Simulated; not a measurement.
# The vacancy V_O (site 1) in ZrO2 (P2_1/c) at charge +2, part 2 of 2

One charge state (+2) of a vacancy in ZrO2 (P2_1/c), run in a cell of 96 host atoms with 1 O taken out.

Plane-wave PAW DFT, r2SCAN; relaxation and single points of a defect supercell at fixed charge in a uniform background.

So far: The starting structure; Relaxing the atoms, r2SCAN.

### Step 3. Levels and charges at this geometry

Level of this step: plane-wave PAW DFT, r2SCAN; single point of a charged defect supercell on the structure relaxed with r2SCAN; PAW set soft_1.

The relaxed structure is kept and the sampling changed to a 2×2×2 shifted mesh. This run also reports how far each state near the gap is spread.

The sampling is now a 2×2×2 shifted mesh.

Contents of qp2.point/input.yaml:

```yaml
crystal:
  checkpoint: "../qp2.relax.run"
  host: checkpoint
total_charge: 2
basis:
  ecutwfc: 500
  xc_grid: 2
hamiltonian:
  xc: r2scan
  pseudopotentials: { kind: paw, paw: { folder: soft_1 } }
kpoints:
  mp_grid: { grid: [2, 2, 2], shift: [0.5, 0.5, 0.5] }
scf:
  occupations: { method: fermi_dirac, width: 0.01 }
  max_iter: 60
output:
  forces: true
  eigenvalues: true
  charged_corrections:
    epsilon: [[5.41, 0.0, 0.17], [0.0, 5.46, 0.0], [0.17, 0.0, 5.06]]
    static_epsilon: [[24.57, 0.0, 1.56], [0.0, 22.75, 0.0], [1.56, 0.0, 17.9]]
    defect_position: [0.465398, 0.416844, 0.577988]
  eigenstates: { localisation: true }
  populations: true
  band_densities: [{ bands: [v1, v1] }, { bands: [c1, c1] }]
  write_density: true
  write_potential: true
  volumetric_format: npy
checkpoint:
  read: "../qp2.relax.run"
  write: "../qp2.point.run"
  compress: false
  write_wavefunctions: false
  write_every: 100000
```

Launch:

```console
> dft run input.yaml --threads 8 --pin off --max-ram 15073MiB --backend cpu --events-out ev --progress --plain --runs-dir out
```

Numbers of over 12 decimals in the logs are rounded to 6 here.

The log of the run:

```text
[...]
crystal.checkpoint: the structure is that of <dir>, a `relax` run, at its step 5: its result, under r2scan at a charge of 2 e; 95 atoms read, 0 with a starting moment; crystal.structure_sha256 for this input is
[...]
Crystal: 95 atoms, lattice volume = 1132.759 Å³
Basis set: ecut = 500 eV, 28759 PW (Γ), exchange–correlation on 160×160×160 points (8 copies of the dense FFT grid, shifted against one another)
Bands: 475, of which v1, the nominal top of the filled ones, is band 380 counted from 1 (379 counted from 0)
Symmetry: 1 space group operations
[...]
k-points: 4 of 8 (time reversal used)
[...]
SCF iter   4: F=-170278.243296 eV  HF=-170278.243296 eV  |F-HF|=8.99e-9  |Δ(HF+E_count)|=   1.64e-8  Δρ=1.76e-6  dr2=2.28e-8  dr2_τ=2.46e-9  ethr=1.32e-11  ⟨swp⟩=10.2  Hψ=12258  notcnv=0
SCF 1 converged in 4 iterations: F = -170278.243296 eV  dr2 = 2.28e-8
[...]
SCF converged after 4 iterations
Free energy (F): -170278.243296 eV
[...]
Internal energy: -170278.243296 eV  (E = F + TS)
E sigma→0 (E₀):  -170278.243296 eV
Fermi energy:    11.839882 eV
[...]
--- Forces (eV/Å), atoms counted from 1 ---
  atom   1  Zr    -0.00339925    -0.00964701    -0.01286958
  atom   2  Zr    -0.00430164    -0.00607695     0.00462837
  [... 7 atoms left out ...]
  atom  10  O      0.00473320    -0.00352463    -0.00401120
  atom  11  O      0.00024117    -0.00094483     0.00619442
  [... 2 atoms left out ...]
  atom  14  Zr     0.00292521     0.00315741    -0.00998791
  [... 8 atoms left out ...]
  atom  23  O      0.00510714    -0.00007868     0.01236933
  [... 18 atoms left out ...]
  atom  42  O      0.00439940    -0.00690810    -0.00059802
  [... 22 atoms left out ...]
  atom  65  O      0.00081191    -0.00332244    -0.00255422
  [... 10 atoms left out ...]
  atom  76  O     -0.00272493     0.00155965     0.00755297
  [... 10 atoms left out ...]
  atom  87  Zr     0.01269634    -0.00981936     0.00060417
  [... 1 atom left out ...]
  atom  89  O     -0.00618101     0.00581486     0.00289204
  [... 6 atoms left out ...]
  max |Σ_I F_I| component: 3.83e-4 eV/Å
[...]
F Makov-Payne    = n/a  (the rows are of the electrons' constant alone; dft place-levels tells what screens the charge)
[...]
--- Band table (eV) ---
[...]
[... further k-points left out ...]
--- Löwdin populations: 95 sites ---
  site symbol       q [e]
     0     Zr     10.4488
     1     Zr     10.4243
  [... 7 atoms left out ...]
     9      O      6.7656
    10      O      6.7154
  [... 2 atoms left out ...]
    13     Zr     10.4485
  [... 8 atoms left out ...]
    22      O      6.7174
  [... 18 atoms left out ...]
    41      O      6.7499
  [... 22 atoms left out ...]
    64      O      6.7152
  [... 10 atoms left out ...]
    75      O      6.7180
  [... 10 atoms left out ...]
    86     Zr     10.4619
  [... 1 atom left out ...]
    88      O      6.7105
  [... 6 atoms left out ...]
  spilling = 0.004113 (of n_electrons = 760.000000)
--- Band densities, each state counted as filled ---
  window                                       electrons  max residual (eV)  cut levels
  bands: [v1, v1]                               2.000000             3.5e-9           0
  bands: [c1, c1]                               2.000000             1.3e-4           0
```

It took 3 min on 8 threads of Arm Neoverse V1, shared host; peak memory 10 GiB.

Under r2SCAN at a 2×2×2 shifted mesh the largest force component on this structure is 0.02 eV/Å.

From eigenstates.tsv, first k-point; energies on the run's zero. The participation number counts the atoms that a state is spread over, of 95; bands count from 0.

```
spin  band  energy (eV)  occupation  participation  largest share on  share
both   374        9.516        2.00           38.4               O88   0.09
both   375        9.569        2.00           44.1               O53   0.05
both   376        9.622        2.00           58.3               O82   0.03
both   377        9.661        2.00           38.0               O46   0.05
both   378        9.787        2.00           18.5               O53   0.09
both   379        9.880        2.00           20.0               O83   0.07
both   380       13.795        0.00            9.7              Zr87   0.24
both   381       14.253        0.00           52.7              Zr87   0.06
both   382       14.355        0.00           52.6              Zr48   0.05
both   383       14.416        0.00           60.5              Zr86   0.03
both   384       14.517        0.00           44.3              Zr14   0.08
```

Under r2SCAN at the first k-point of a 2×2×2 shifted mesh, the highest filled state is spread over 20 of 95 atoms, and the lowest empty one, 3.91 eV above it, is spread over 10 of 95 atoms.

Löwdin populations of the atoms near the centre, and their excess over far atoms of the same element, which can also hold differences between inequivalent host sites (the log counts sites from 0):

```
atom  distance from the centre (Å)  electrons  excess
 O10                          2.19      6.766   0.051
Zr14                          2.28     10.448   0.023
Zr87                          2.29     10.462   0.037
 Zr1                          2.33     10.449   0.024
 O76                          2.41      6.718   0.004
 O23                          2.52      6.717   0.003
 O65                          2.72      6.715   0.001
 O89                          2.72      6.711  -0.004
```

Smooth density of the highest filled band in the ab plane at fractional z = 0.578, through the centre, with atoms of Zr and O within 0.45 Å of it.

Values in units of 1e-2 Å⁻³, 13 rows by 16 columns, each cell a mean:
```
0.4 0.1 0.0 0.0 0.0 0.0 0.0 0.1 0.0 0.0 0.0 0.0 0.0 0.1 1.6 6.2
1.8 0.1 0.0 0.0 0.0 0.0 0.0 0.1 0.1 0.0 0.0 0.0 0.0 0.0 0.2 4.0
0.1 0.0 0.0 0.0 0.0 0.0 0.0 0.0 0.0 0.0 0.0 0.0 0.0 0.0 0.0 0.2
0.3 0.2 0.0 0.0 0.0 0.0 0.0 0.0 0.0 0.0 0.0 0.0 0.0 0.0 0.0 0.1
0.2 0.1 0.0 0.0 0.0 0.0 0.0 0.0 0.0 0.0 0.0 0.0 0.1 0.0 0.0 0.0
0.0 0.0 0.0 0.0 0.0 0.0 0.0 0.0 0.0 0.0 0.0 0.0 0.0 0.0 0.0 0.0
0.2 0.0 0.0 0.0 0.0 0.0 0.0 0.0 0.0 0.0 0.0 0.0 0.0 0.1 0.9 2.6
2.5 0.2 0.0 0.0 0.0 0.0 0.0 0.0 0.0 0.0 0.0 0.0 0.0 0.1 1.2 9.0
1.2 0.1 0.0 0.0 0.0 0.0 0.0 0.0 0.0 0.0 0.0 0.0 0.0 0.0 0.1 1.7
0.1 0.1 0.0 0.0 0.0 0.0 0.0 0.0 0.0 0.0 0.0 0.0 0.0 0.0 0.0 0.1
0.4 0.3 0.0 0.0 0.0 0.0 0.0 0.0 0.0 0.0 0.0 0.0 0.1 0.0 0.0 0.1
0.0 0.0 0.0 0.0 0.0 0.0 0.0 0.0 0.0 0.0 0.0 0.0 0.1 0.0 0.0 0.0
0.1 0.0 0.0 0.0 0.0 0.0 0.0 0.0 0.0 0.0 0.0 0.0 0.0 0.0 0.2 0.3
```
Columns run along a (10.3 Å), rows up along b (10.5 Å). Atoms in or near the plane, at fractional coordinates: Zr at (0.13, 0.02), Zr at (0.14, 0.52), O at (0.47, 0.92), Zr at (0.64, 0.02), O at (0.97, 0.42), Zr at (0.66, 0.53), O at (0.96, 0.92).

Smooth density of the lowest empty band in the ab plane at fractional z = 0.578, through the centre, with atoms of Zr and O within 0.45 Å of it.

Ten steps, logarithmic in the rise over the least value, from '_' (0.00 Å⁻³) to '@' (0.16 Å⁻³), each cell a mean:
```
________________________________..::::....________________
__________________________..______::::..______________..__
____________________________..____________________________
__________________________________________________________
__________________________________________________________
______________________....________________________________
________________________________________________..________
__________________......________________..__..::::..______
________________::::..____________..__::==::::----..______
______________......__..::::::..__--==++##**::....________
__________....______::==++++++++++==######**==..__________
__________....____::==++**##%%%%%%%%##%%**--::..__________
______....________::++**##%%@@@@@@@@##====..______________
..____....________..++##%%%%@@@@@@@@##--______________::::
..____....____::--..==##%%%%%%%%%%##**--________..____..::
______________--==----**%%%%####**++==..________....______
______________--++++::**####**++==--::____..____..________
______________::++**--==++++==--::..______....____________
________________::--::__::::..____________________________
______________________________..........__________________
________________________________..::::::..________________
________________________________..::--::__________________
__________________________________..::::..________________
__________________________________..::==--..______________
```
Columns run along a (10.3 Å), rows up along b (10.5 Å). Atoms in or near the plane, at fractional coordinates: Zr at (0.13, 0.02), Zr at (0.14, 0.52), O at (0.47, 0.92), Zr at (0.64, 0.02), O at (0.97, 0.42), Zr at (0.66, 0.53), O at (0.96, 0.92).

Valence density in the ab plane at fractional z = 0.578, through the centre, with atoms of Zr and O within 0.45 Å of it. It is the smooth field of the valence electrons, not physical close to the nuclei.

Values in e/Å³, 13 rows by 16 columns, each cell a mean:
```
1.7 1.3 1.8 0.6 0.1 0.1 0.9 4.0 1.7 1.1 1.7 0.6 0.1 0.1 1.1 4.3
1.2 0.1 0.1 0.3 0.4 0.3 1.0 3.8 1.4 0.2 0.1 0.4 0.4 0.3 1.1 3.6
0.1 0.0 0.1 0.2 0.4 1.3 0.9 0.3 0.1 0.0 0.1 0.2 0.4 1.3 0.9 0.3
0.2 0.1 0.0 0.1 0.4 1.0 0.6 0.1 0.1 0.1 0.0 0.1 0.4 0.9 0.5 0.2
0.3 0.2 0.2 0.3 0.8 0.6 0.1 0.1 0.2 0.2 0.3 0.4 1.0 0.7 0.1 0.1
0.2 1.6 2.7 1.0 0.4 0.3 0.1 0.1 0.2 1.1 3.0 1.7 0.5 0.3 0.1 0.1
0.8 2.1 3.3 1.1 0.1 0.1 0.0 0.0 0.1 1.1 2.9 1.6 0.2 0.1 0.3 1.2
2.4 0.4 0.4 0.3 0.5 0.2 0.1 0.0 0.0 0.1 0.3 0.4 0.3 0.2 1.2 5.8
0.5 0.1 0.1 0.2 0.6 0.5 0.2 0.0 0.0 0.0 0.1 0.3 0.4 0.7 0.7 1.1
0.1 0.0 0.0 0.1 0.4 1.1 0.5 0.1 0.1 0.1 0.0 0.1 0.4 1.6 1.1 0.2
0.3 0.1 0.1 0.2 0.6 0.6 0.2 0.2 0.4 0.2 0.1 0.2 0.6 0.6 0.3 0.2
0.2 0.6 0.8 0.5 0.9 0.5 0.1 0.1 0.2 0.6 1.0 0.5 0.8 0.5 0.1 0.1
0.4 2.7 3.8 1.2 0.2 0.1 0.1 0.2 0.4 2.6 3.9 1.3 0.2 0.1 0.1 0.2
```
Columns run along a (10.3 Å), rows up along b (10.5 Å). Atoms in or near the plane, at fractional coordinates: Zr at (0.13, 0.02), Zr at (0.14, 0.52), O at (0.47, 0.92), Zr at (0.64, 0.02), O at (0.97, 0.42), Zr at (0.66, 0.53), O at (0.96, 0.92).

From the caveats of place-levels on the r2SCAN run of this state at a 2×2×2 shifted mesh, each cut to its opening words:

- charge +2: it parts from the run at its places by a charge that spreads by about 2.4 Å along one vector (1.8 Å or more is wide), by its potential at epsilon [[5.41, 0, [...]

### Step 4. Summary of results

* charge: +2
* total moment: none, the run has no spin polarisation
* energy gained in the first finished relaxation of this state as set up: 4.57 eV, from the randomly displaced start
* largest displacement from the ideal sites: 0.37 Å
* atoms nearest to the centre: O 2.19, Zr 2.28, Zr 2.29, Zr 2.33, O 2.41, O 2.52 Å
* highest filled state at the first k-point: spread over 20 of 95 atoms
* lowest empty state at the first k-point: 3.91 eV above it, spread over 10 of 95 atoms

What this shows: At charge +2 the cell relaxes by 4.57 eV from its start (a figure that depends in part on that start) in its first finished relaxation; after the last one (r2SCAN) atoms stand up to 0.37 Å from the ideal sites; at the first k-point the highest filled state is spread over 20 of 95 atoms and the lowest empty one lies 3.91 eV above it. place-levels (r2SCAN) holds charge +2 at 0 μB, and puts (+2/+1) at 2.87 eV above the valence top, with a gap of 4.16 eV. The energy fell by 4.575 eV from the randomly displaced start; against the sites as typed, O10 ends farthest off, by 0.37 Å, once the mean shift is taken out. Against a neutral run at the same places, place-levels reads the difference in charge as wide (2.44 Å where it is widest against the cell, wide from 1.76 Å); the carrier so read can be that of either run. Limits: r2SCAN makes the gap too small and tends to spread out bound carriers.

[Logs are printed without paths, hosts, clocks, repeated set-up lines and the standing remarks that a program may print on its own settings, such as how far it seeks lower states.]

[Hosts, paths, dates, database ids (printed as entryN), source tags and the programs' standing remarks are cut or masked in the printed files.]

[A defect's name tells the site on which it was built; relaxed atoms can leave that site.]

[For some hosts the program warned that the k-mesh of the response run may be too coarse for force constants and the static dielectric constant; such warnings are not shown here.]
